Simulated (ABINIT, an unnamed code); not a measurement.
# Ta (Im-3m): phonons and their coupling to the electrons, part 6 of 7

How strong is the electron-phonon coupling in Ta (Im-3m)?

ABINIT 10.8.3; DFT PBE, scalar-relativistic, plane waves, PseudoDojo norm-conserving pseudopotentials.

So far, electron-phonon coupling constant: step 10 (electron-phonon sums) 0.825; step 11 (integration Gaussian, broadening 0.005 Ha) 0.930. Also logarithmic mean frequency weighted by the coupling (K): step 10 142; step 11 143. The relaxed cell has a = 3.320 Å (conventional setting).

### 12. Coupling on the Fermi surface

The same sum with Gaussians of 0.27 eV shows how far λ hangs on the way of summing.

eph.abi

```
# electron-phonon driver
optdriver 7
eph_task 1
getwfk_filepath "nscfo_WFK"
getddb_filepath "all_DDB"
getdvdb_filepath "all_DVDB"
ddb_ngqpt 6 6 6
eph_intmeth 1
eph_fsmear 0.01
eph_fsewin 0.15
symdynmat 0
dipdip 0
dipquad 0
quadquad 0
ph_ngqpt 18 18 18
ph_nqshift 1
ph_qshift 0.0 0.0 0.0
ph_intmeth 1
ph_smear 3.0 meV
ph_ndivsm 8
ph_nqpath 6
ph_qpath 
    0.0 0.0 0.0
    0.5 -0.5 0.5
    0.0 0.0 0.5
    0.0 0.0 0.0
    0.25 0.25 0.25
    0.5 -0.5 0.5
prtphdos 0

# basis, mesh and filling
ecut 25.0
ngkpt 24 24 24
nshiftk 1
shiftk 0.0 0.0 0.0
istwfk *1
occopt 7
tsmear 0.01
nband 12
nstep 100
diemac 1000000.0
prtebands 0
prtgsr 0

# cell and atoms
acell 5.43274471 5.43274471 5.43274471
rprim 
    -0.5773502692 0.5773502692 0.5773502692
    0.5773502692 -0.5773502692 0.5773502692
    0.5773502692 0.5773502692 -0.5773502692
ntypat 1
znucl 73
natom 1
typat 1
xred 
    0.0 0.0 0.0
pp_dirpath "./pseudo"
pseudos "Ta.upf"
```

Command:

```sh
$ OMP_NUM_THREADS=1 mpirun -n 16 abinit eph.abi > eph.log
```

eph.abo, the main output file:

```text
[banners, grids, parts of the stress and lines that vanish by symmetry left out]
- input  file    -> eph.abi
- output file    -> eph.abo
- root for input  files -> ephi
[...]
Symmetries : space group Im -3 m (#229); Bravais cI (body-center cubic)
[...]
mpw =         749          nfft =       19683          nkpt =         413
[...]
== DATASET  1 ==================================================================
[...]
cutoff_energies: {ecut:  25.0, pawecutdg:  -1.0, }
[...]
Total number of k-points in the full mesh: 13824
[...]
lambda=   0.9392
[...]
fcart      0.0000000000E+00  0.0000000000E+00  0.0000000000E+00
           strten      0.0000000000E+00  0.0000000000E+00  0.0000000000E+00
================================================================================

[key lines of the parts left out:]
Fermi level:   1.33309531E+01 (eV)
```

Numbers from this step:

| Property | Result |
| --- | --- |
| electron-phonon coupling constant | 0.9392 |
| logarithmic mean frequency weighted by the coupling | 143.2 K |

Couplings of single modes at the solved wavevectors; frequencies and widths converted from Hartree. Mode couplings, the first 40 of 45 rows:

| q (fractions) | mode | frequency (cm⁻¹) | lambda | linewidth (GHz) |
| --- | --- | --- | --- | --- |
| 0.1667 0 0 | 1 | 38.3 | 0.6169 | 14.35 |
| 0.1667 0 0 | 2 | 48.6 | 0.2984 | 11.18 |
| 0.1667 0 0 | 3 | 86.2 | 0.2065 | 24.33 |
| 0.3333 0 0 | 1 | 76.3 | 0.3077 | 28.35 |
| 0.3333 0 0 | 2 | 105.8 | 0.1127 | 19.99 |
| 0.3333 0 0 | 3 | 124.7 | 0.3824 | 94.32 |
| 0.5 0 0 | 1 | 87.3 | 0.3564 | 43.08 |
| 0.5 0 0 | 2 | 136.5 | 0.5376 | 158.7 |
| 0.5 0 0 | 3 | 140.9 | 0.1243 | 39.1 |
| 0.1667 0.1667 0 | 1 | 64.6 | 0.6612 | 43.71 |
| 0.1667 0.1667 0 | 2 | 71 | 0.3553 | 28.43 |
| 0.1667 0.1667 0 | 3 | 126.9 | 0.1994 | 50.88 |
| 0.3333 0.1667 0 | 1 | 90.1 | 0.3715 | 47.85 |
| 0.3333 0.1667 0 | 2 | 112.4 | 0.2998 | 60.07 |
| 0.3333 0.1667 0 | 3 | 143.1 | 0.2529 | 82.15 |
| 0.3333 0.3333 0 | 1 | 84.4 | 0.6062 | 68.51 |
| 0.3333 0.3333 0 | 2 | 126.6 | 0.2921 | 74.16 |
| 0.3333 0.3333 0 | 3 | 126.6 | 0.2921 | 74.16 |
| 0.1667 0.1667 0.1667 | 1 | 86.4 | 0.4406 | 52.13 |
| 0.1667 0.1667 0.1667 | 2 | 86.4 | 0.4406 | 52.13 |
| 0.1667 0.1667 0.1667 | 3 | 142.8 | 0.2214 | 71.54 |
| 0.3333 0.1667 0.1667 | 1 | 107.7 | 0.3323 | 61.11 |
| 0.3333 0.1667 0.1667 | 2 | 113.2 | 0.3332 | 67.72 |
| 0.3333 0.1667 0.1667 | 3 | 129.1 | 0.3651 | 96.4 |
| -0.1667 0.1667 0.1667 | 1 | 62.8 | 0.4502 | 28.11 |
| -0.1667 0.1667 0.1667 | 2 | 62.8 | 0.4502 | 28.11 |
| -0.1667 0.1667 0.1667 | 3 | 111.1 | 0.2187 | 42.82 |
| -0.3333 0.3333 0.1667 | 1 | 97.3 | 0.3455 | 51.81 |
| -0.3333 0.3333 0.1667 | 2 | 113.3 | 0.2018 | 41.09 |
| -0.3333 0.3333 0.1667 | 3 | 136.3 | 0.2884 | 84.9 |
| 0.5 0.5 0.1667 | 1 | 97.1 | 0.4385 | 65.47 |
| 0.5 0.5 0.1667 | 2 | 136.2 | 0.3888 | 114.3 |
| 0.5 0.5 0.1667 | 3 | 145.8 | 0.0962 | 32.41 |
| -0.3333 0.5 0.1667 | 1 | 110 | 0.3575 | 68.58 |
| -0.3333 0.5 0.1667 | 2 | 134.8 | 0.1991 | 57.34 |
| -0.3333 0.5 0.1667 | 3 | 143 | 0.2775 | 89.97 |
| -0.3333 0.3333 0.3333 | 1 | 137.8 | 0.3549 | 106.9 |
| -0.3333 0.3333 0.3333 | 2 | 140.7 | 0.1898 | 59.58 |
| -0.3333 0.3333 0.3333 | 3 | 140.7 | 0.1898 | 59.58 |
| 0.5 0.5 0.3333 | 1 | 142 | 0.2097 | 66.98 |

ω_log is not in the output file: it is worked out here from the mode couplings with the weights of the stars. The run also writes an interpolated α²F; it is smeared by 3 meV, which distorts soft spectra, and is not used here.

λ sums to 0.94 on the q mesh, where the acoustic modes at Γ count as zero, against 0.83 by tetrahedra; the strongest single coupling, 0.66, is that of mode 1 at q = (0.1667 0.1667 0).

### 13. The ways of summing compared

On a dense enough mesh, tetrahedra and narrow Gaussians give the same coupling.

λ by way of summing:

| Fermi-surface sums | lambda (q mesh) | ω_log (K) |
| --- | --- | --- |
| tetrahedra | 0.8254 | 142 |
| Gaussian 0.005 Ha | 0.9305 | 142.9 |
| Gaussian 0.01 Ha | 0.9392 | 143.2 |

On the q mesh λ spans 0.83 to 0.94, so the totals agree within 14 %; the q mesh is not tested by this.

### 14. Transition temperature

The McMillan formula in Allen and Dynes' form turns λ and ω_log into an estimate; the Coulomb term μ* isn't computed, so a range is typed.

From lambda and omega_log of the tetrahedron sum on the q mesh; mu* is typed. Tc by μ*:

| mu* | Tc (K) |
| --- | --- |
| 0.1 | 7.08 |
| 0.13 | 5.78 |
| 0.16 | 4.57 |

With λ = 0.83 (the sum on the mesh) the estimate falls from 7.1 to 4.6 K over the range of μ*; Tc hangs exponentially on λ, whose q mesh was not tested.

[end of part 6 of 7]

[Host names and launcher messages were left out of these logs when they were recorded.]

[Logs are printed without paths, hosts, clocks, repeated set-up lines and the standing remarks that a program may print on its own settings, such as how far it seeks lower states.]

[Hosts, paths, dates, database ids (printed as entryN), source tags and the programs' standing remarks are cut or masked in the printed files.]
